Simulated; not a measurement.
# G0W0 on several functionals: Ge3N4 (P6_3/m)

Aim: G0W0 for Ge3N4 (P6_3/m) on several starting functionals, at one mesh, band count and screening cutoff.

Main program and level: unnamed code; G0W0 on several functionals, plane waves, PAW.

### 1. The structure

The structure is hexagonal, space group P6_3/m (No. 176). The conventional cell has a = 8.051 Å, b = 8.051 Å, c = 3.084 Å, α = 90.00°, β = 90.00°, γ = 120.00°. Nearest to Ge lie 4 N at 1.83 to 1.85 Å. N has 3 Ge at 1.83 Å nearest. N has 3 Ge at 1.84 to 1.85 Å nearest. Farther neighbours and most contacts between anions are not listed.

Structure file:

```cif
data_structure
_symmetry_space_group_name_H-M 'P 1'
_symmetry_Int_Tables_number 1
_cell_length_a 8.0509
_cell_length_b 8.0509
_cell_length_c 3.0835
_cell_angle_alpha 90.000
_cell_angle_beta 90.000
_cell_angle_gamma 120.000
_cell_volume 173.09
loop_
_atom_site_label
_atom_site_type_symbol
_atom_site_fract_x
_atom_site_fract_y
_atom_site_fract_z
_atom_site_occupancy
Ge1 Ge 0.82915 0.23548 0.75000 1
Ge2 Ge 0.59366 0.82915 0.25000 1
Ge3 Ge 0.23548 0.40634 0.25000 1
Ge4 Ge 0.76452 0.59366 0.75000 1
Ge5 Ge 0.40634 0.17085 0.75000 1
Ge6 Ge 0.17085 0.76452 0.25000 1
N7 N 0.66667 0.33333 0.75000 1
N8 N 0.33333 0.66667 0.25000 1
N9 N 0.66963 0.97272 0.75000 1
N10 N 0.69691 0.66963 0.25000 1
N11 N 0.97272 0.30309 0.25000 1
N12 N 0.02728 0.69691 0.75000 1
N13 N 0.33037 0.02728 0.25000 1
N14 N 0.30309 0.33037 0.75000 1
```

The cell and positions are those that the Materials Project relaxed with its own functionals (PBE, PBE+U or r2SCAN), kept fixed. The default PAW set here is soft_2. Its files were made with PBE.

### 2. G0W0 on PBE

Now the one-shot GW correction: screening in the RPA, then the self-energy of the levels asked for.

This step: G0W0 on PBE, plane waves, PAW.

The input, input.yaml:

```yaml
crystal:
  lattice:
    - [8.0509314886, 0.0, 0.0]
    - [-4.0254657443, 6.9723111933, 0.0]
    - [0.0, 0.0, 3.08352139]
  atoms:
    - { symbol: Ge, position: [0.8291483, 0.2354845, 0.75] }
    - { symbol: Ge, position: [0.5936638, 0.8291483, 0.25] }
    - { symbol: Ge, position: [0.2354845, 0.4063362, 0.25] }
    - { symbol: Ge, position: [0.7645155, 0.5936638, 0.75] }
    - { symbol: Ge, position: [0.4063362, 0.1708517, 0.75] }
    - { symbol: Ge, position: [0.1708517, 0.7645155, 0.25] }
    - { symbol: "N", position: [0.66666667, 0.33333333, 0.75] }
    - { symbol: "N", position: [0.33333333, 0.66666667, 0.25] }
    - { symbol: "N", position: [0.6696316, 0.97271698, 0.75] }
    - { symbol: "N", position: [0.69691462, 0.6696316, 0.25] }
    - { symbol: "N", position: [0.97271698, 0.30308538, 0.25] }
    - { symbol: "N", position: [0.02728302, 0.69691462, 0.75] }
    - { symbol: "N", position: [0.3303684, 0.02728302, 0.25] }
    - { symbol: "N", position: [0.30308538, 0.3303684, 0.75] }
kpoints:
  mp_grid: { grid: [3, 3, 4] }
hamiltonian:
  xc: pbe
scf:
  occupations: { method: fixed }
gw:
  n_empty_bands: 369
  ecut_chi: 96
  qp_bands: [v4, c4]
  qp_kpoints: band_edges
  screening: { model: contour_deformation }
```

Launch:

```sh
$ dft run input.yaml --threads 2 --pin off --max-ram 92160MiB --backend cuda --events-out ev --progress --plain --runs-dir out --devices 1 --max-vram 13GiB  # rebuilt from the run's record
```

Numbers of over 12 decimals in the logs are rounded to 6 here.

What it wrote:

```text
GPUs: using 1 of 1 available (devices: 1).
Engine: dft, x86_64-unknown-linux-gnu
Pseudopotentials: kind: paw
Pseudopotential: Ge, paw, valence charge 14, recommended cutoff 420 eV (normal), Ge.paw
Pseudopotential: N, paw, valence charge 5, recommended cutoff 420 eV (normal), N.paw
Functional definition: PBE
  parameter kappa = 0.804
  parameter beta = 0.066725
  exchange = pbe_x(kappa = kappa, mu = beta*pi^2/3)
  correlation = pbe_c(beta = beta)
device memory: the entry about to start is reckoned to put 2.8 GiB on a device that reports 55.5 GiB free (of which the cap on the GPU budget leaves the run 13.0 GiB)
GPU FFT provider: cuFFT
GPU libraries: cuBLAS 13.8.2, cuFFT 12.4.0, cuSOLVER 12.3.4
Crystal: 14 atoms, lattice volume = 173.089 Å³
Basis set: ecut = 420 eV, 3377 PW (Γ)
Bands: 76, of which v1, the nominal top of the filled ones, is band 62 counted from 1 (61 counted from 0)
Symmetry: 12 space group operations
Space group: P63/m (ITA 176), of the structure as read, at distance tolerance 5.6e-5 Å
k-points: 9 of 36
Non-local potential: Ge, projectors of the file, l = 0: 2, l = 1: 2, l = 2: 3, l = 3: 1
Non-local potential: N, projectors of the file, l = 0: 2, l = 1: 2, l = 2: 1
PAW form: soft (Blöchl's): semilocal exchange-correlation on the pseudo side does not see the compensation charge
PAW one-centre angular grid: Ge, 590 points (default); XC on 64 Gauss nodes
PAW one-centre angular grid: N, 110 points (default); XC on 64 Gauss nodes
Initial density: superposition of atomic densities (neutral atoms: chi_scale 0, normalization atom), corrected by the library's trained network
Initial wavefunctions: pseudopotential atomic-orbital guess
GPU buffer pool allocated for 69984 grid points (all kernels)
GPU transforms: local potential and band sums: pruned to the plane-wave sphere, on 54×54×24
Functional: x = pbe(κ = 0.804, μ = 0.219515), c = pbe(β = 0.066725)
SCF iter   1: F=—  HF=-28841.838718 eV  |F-HF|=—  |Δ(HF+E_count)|=         —  Δρ=2.52e-3  dr2=1.18e-2  ethr=1.77e-3  ⟨swp⟩=5.0  Hψ=2261  notcnv=0  defer=99
preconditioner: auto → Resta (q_TF=auto, 2.581 Å⁻¹)  ε∞=3.1  [insulator: Δε(μ)=2.202 eV  Ē_g=21.468 eV  n_scr=56 (ndim 8)  ℏωp=31.4 eV  f_vac=0.076  ε∞_Penn≈3.1]
SCF iter   2: F=—  HF=-28841.831487 eV  |F-HF|=—  |Δ(HF+E_count)|=   7.23e-3  Δρ=1.13e-3  dr2=2.03e-3  ethr=9.54e-6  ⟨swp⟩=2.0  Hψ=1373  notcnv=0  defer=103
SCF iter   3: F=—  HF=-28841.831841 eV  |F-HF|=—  |Δ(HF+E_count)|=   3.54e-4  Δρ=4.36e-4  dr2=3.83e-4  ethr=1.63e-6  ⟨swp⟩=2.0  Hψ=1186  notcnv=0  defer=103
SCF iter   4: F=—  HF=-28841.831898 eV  |F-HF|=—  |Δ(HF+E_count)|=   5.68e-5  Δρ=1.46e-4  dr2=6.39e-5  ethr=3.09e-7  ⟨swp⟩=2.0  Hψ=1158  notcnv=0  defer=95
SCF iter   5: F=—  HF=-28841.831914 eV  |F-HF|=—  |Δ(HF+E_count)|=   1.59e-5  Δρ=7.01e-5  dr2=1.24e-5  ethr=5.16e-8  ⟨swp⟩=2.0  Hψ=847  notcnv=0  defer=80
SCF iter   6: F=—  HF=-28841.831921 eV  |F-HF|=—  |Δ(HF+E_count)|=   7.51e-6  Δρ=3.95e-5  dr2=3.37e-6  ethr=9.97e-9  ⟨swp⟩=2.0  Hψ=893  notcnv=0  defer=80
SCF iter   7: F=—  HF=-28841.831922 eV  |F-HF|=—  |Δ(HF+E_count)|=   8.32e-7  Δρ=1.30e-5  dr2=2.60e-7  ethr=2.72e-9  ⟨swp⟩=2.7  Hψ=1101  notcnv=0  defer=80
SCF iter   8: F=-28841.831923 eV  HF=-28841.831923 eV  |F-HF|=7.08e-8  |Δ(HF+E_count)|=   6.06e-7  Δρ=3.17e-6  dr2=1.90e-8  ethr=8.06e-11  ⟨swp⟩=10.2  Hψ=2469  notcnv=0
SCF 1 converged in 8 iterations: F = -28841.831923 eV  dr2 = 1.90e-8
  greatest PAW one-centre occupation: 0.999 electrons in one spin orbital (limit 2), on the Ge atom at site 5 (counted from 0), in its partial waves of l = 2
device memory: the entry about to start is reckoned to put 3.5 GiB (of the 3.6 GiB reckoned in all, the device holds 0.1 GiB already) on a device that reports 55.4 GiB free (of which the cap on the GPU budget leaves the run 13.0 GiB)
NSCF: frozen V_eff on 9 k-points
the band table was solved once the SCF had ended and its energy, with any forces and stress, was formed, with the checks that follow a solve (2562 applications of the Hamiltonian). They found nothing against the state; the energy, forces and stress were not computed again (output.eigenvalues in the input reference)
device memory: the entry about to start is reckoned to put 3.4 GiB on a device that reports 54.9 GiB free (of which the cap on the GPU budget leaves the run 13.0 GiB)
NSCF: frozen V_eff on 9 k-points
G₀W₀ screening: q 1/9
[... further progress lines ...]
device memory: the entry about to start is reckoned to put 1.2 GiB on a device that reports 61.9 GiB free (of which the cap on the GPU budget leaves the run 13.0 GiB)
NSCF: frozen V_eff on 1 k-points
device memory: the entry about to start is reckoned to put 1.2 GiB on a device that reports 62.5 GiB free (of which the cap on the GPU budget leaves the run 13.0 GiB)
NSCF: frozen V_eff on 1 k-points
SCF converged after 8 iterations
Free energy (F): -28841.831923 eV
Harris-Foulkes:  -28841.831923 eV  (|F-HF|=7.08e-8)
Internal energy: -28841.831923 eV  (E = F + TS)
E sigma→0 (E₀):  -28841.831923 eV
Fermi energy:    8.881377 eV
--- Per-component energies (eV) ---
  E_band       = -802.775673
  E_kinetic    = 1729.564233
  E_local      = -16756.130528  (includes V_loc(G=0)·N_el)
  E_nonlocal   = 2909.561939
  E_hartree    = 7196.564121
  E_xc         = -931.954493
  E_vxc        = -997.471052  (∫ρ·V_xc dr)
  E_paw        = -13169.250480  (= ΣΔE_a)
  E_vpaw       = -2081.423246  (= ΣTr[D̂ρ^β])
  E_aug_tail   = 0.002219  (compensation charges beyond the density's cutoff)
  E_ewald      = -9820.188934
  E_smearing   = -0.000000  (= −TS)
  E_closure    = 0.000000  (closes the sum)
  Σ components = -28841.831923   (vs F -28841.831923, Δ=0.00e0)
--- Band table (eV; the first three rows and the last of 9) ---
  k-point 0: bands = [... 58 lower, 8.0253, 8.4371, 8.6549, 8.8814, 11.0421, 12.3862, 12.3862, 12.5878, ... 10 higher]
  k-point 1: bands = [... 58 lower, 7.7475, 7.9019, 7.9019, 8.7319, 13.1145, 13.5378, 13.5378, 14.9111, ... 10 higher]
  k-point 2: bands = [... 58 lower, 7.6779, 7.6779, 7.6779, 7.6779, 13.2576, 13.2576, 13.2576, 13.2576, ... 10 higher]
  k-point 8: bands = [... 58 lower, 7.8569, 7.8569, 7.9245, 7.9245, 12.9077, 12.9077, 13.9287, 13.9287, ... 10 higher]
--- G₀W₀: contour deformation, 6 samples at zero and on the imaginary axis and 1 off it, 36 q-points, 369 empty bands' worth ---
  eigenvalues of the whole cell's RPA ε∞ on this k-mesh (on a slab, of 1 + 4πα/V) = 4.8894, 4.8894, 5.5206; static W/v taken at q = 0 is 0.189690
  bands read: the sum over 431 bands ends inside a degenerate multiplet in 4 slots, whose members it reads at an even weight; the widest, k=2: bands 431 to 434 (counted from 1) at 1/4 each
  gw.qp_kpoints: band_edges: 8 of 9 stored k-points solved, in 1 pass; an edge of the gap read off the rows below is read off those points alone
    valence top: of the k-points left out ik 7 came nearest to being solved in a further pass, in band 62 (counted from 1, as in the quasiparticle table): it holds the edge there only if its correction is more favourable than any solved in that band by at least 0.673 eV; those differ by 0.187 eV
    conduction bottom: of the k-points left out ik 7 came nearest to being solved in a further pass, in band 63 (counted from 1, as in the quasiparticle table): it holds the edge there only if its correction is more favourable than any solved in that band by at least 2.014 eV; those differ by 0.468 eV
    ik  band        ε_KS         Σx   Σc(E_QP)       V_xc       Z   E_QP_lin       E_QP  E_QP is
     0    59      8.0253   -22.3769     3.3410   -18.5388  0.7756     7.5254     7.5282  root
     0    60      8.4371   -21.9492     3.7354   -17.7010  0.7672     7.9212     7.9244  root
     0    61      8.6549   -22.3035     3.6959   -18.1167  0.7679     8.1610     8.1639  root
     0    62      8.8814   -22.5094     3.7904   -18.2448  0.7670     8.4045     8.4072  root
     0    63     11.0421   -12.8493    -3.7889   -17.6456  0.8080    12.0576    12.0496  root
     0    64     12.3862   -11.1136    -4.2509   -16.3547  0.8095    13.3859    13.3763  root
     0    65     12.3862   -11.1136    -4.2509   -16.3547  0.8095    13.3859    13.3763  root
     0    66     12.5878    -9.5351    -4.3201   -14.6742  0.8177    13.4134    13.4068  root
     1    59      7.7475   -21.8804     3.6512   -17.6315  0.7691     7.1453     7.1498  root
     1    60      7.9019   -21.8694     3.6203   -17.6725  0.7703     7.3212     7.3253  root
     1    61      7.9019   -21.8694     3.6203   -17.6725  0.7703     7.3212     7.3253  root
     1    62      8.7319   -22.0706     3.7345   -17.8554  0.7681     8.2485     8.2512  root
     1    63     13.1145   -12.9393    -4.2229   -18.3686  0.7962    14.3360    14.3208  root
     1    64     13.5378   -10.8123    -4.4417   -16.2738  0.8067    14.5687    14.5576  root
     1    65     13.5378   -10.8123    -4.4417   -16.2738  0.8067    14.5687    14.5576  root
     1    66     14.9111   -10.7711    -4.8122   -16.6986  0.7951    16.0425    16.0264  root
     2    59      7.6779   -21.5898     3.9055   -17.0232  0.7642     7.0106     7.0167  root
     2    60      7.6779   -21.5898     3.9055   -17.0232  0.7642     7.0106     7.0167  root
     2    61      7.6779   -21.5898     3.9055   -17.0232  0.7642     7.0106     7.0167  root
     2    62      7.6779   -21.5898     3.9055   -17.0232  0.7642     7.0106     7.0167  root
     2    63     13.2576    -9.4157    -4.1979   -14.3518  0.8178    14.0008    13.9957  root
     2    64     13.2576    -9.4157    -4.1979   -14.3518  0.8178    14.0008    13.9957  root
     2    65     13.2576    -9.4157    -4.1979   -14.3518  0.8178    14.0008    13.9957  root
     2    66     13.2576    -9.4157    -4.1979   -14.3518  0.8178    14.0008    13.9957  root
[...]
8    59      7.8569   -21.6593     3.7919   -17.2421  0.7673     7.2265     7.2316  root
     8    60      7.8569   -21.6593     3.7919   -17.2421  0.7673     7.2265     7.2316  root
     8    61      7.9245   -21.5879     3.8247   -17.1523  0.7656     7.3087     7.3137  root
     8    62      7.9245   -21.5879     3.8247   -17.1523  0.7656     7.3087     7.3137  root
     8    63     12.9077   -10.9436    -4.2734   -16.1671  0.8132    13.8664    13.8578  root
     8    64     12.9077   -10.9436    -4.2734   -16.1671  0.8132    13.8664    13.8578  root
     8    65     13.9287   -10.8353    -4.3445   -16.2002  0.8068    14.9606    14.9492  root
     8    66     13.9287   -10.8353    -4.3445   -16.2002  0.8068    14.9606    14.9492  root
```

Run time: 18 s. Hardware: 1 × NVIDIA H100 80GB HBM3 (shared by 6 runs) with 2 threads of AMD EPYC 7R13 (Zen 3), shared host; peak memory 1.5 GiB.

Numbers from this step:

| Item | Value |
| --- | --- |
| bands summed | 431 |
| RPA ε∞ on this mesh (eigenvalues) | 4.889, 4.889, 5.521 |
| plane waves in the screening matrix | 377 |
| q-points in the mesh | 36 |
| G0W0 gap on the mesh | 3.642 eV |
| k of the valence top | 0, 0, 0 |
| k of the conduction bottom | 0, 0, 0 |
| starting gap on the mesh | 2.161 eV |
| Z at the valence top | 0.7670 |
| Z at the conduction bottom | 0.8080 |
| least direct G0W0 gap on the computed points | 3.642 eV |

The gap on the mesh goes from 2.16 eV to 3.64 eV, a correction of +1.48 eV. Between the two edge states, bare exchange in place of the xc potential would open the gap by 9.06 eV, and correlation takes back 7.58 eV.

(Part 1 of 2 ends here.)

[Paths, hosts, dates, memory and timing lines, banners, echoed tables and standing remarks are left out of the program output.]

[Logs are printed without paths, hosts, clocks, repeated set-up lines and the standing remarks that a program may print on its own settings, such as how far it seeks lower states.]

[Runs of the session that timed out or met a known fault of the program may be left out.]

[Cells called generated may have been cut or substituted from an entry of the Crystallography Open Database or the Materials Project.]

[Hosts, paths, dates, database ids (printed as entryN), source tags and the programs' standing remarks are cut or masked in the printed files.]
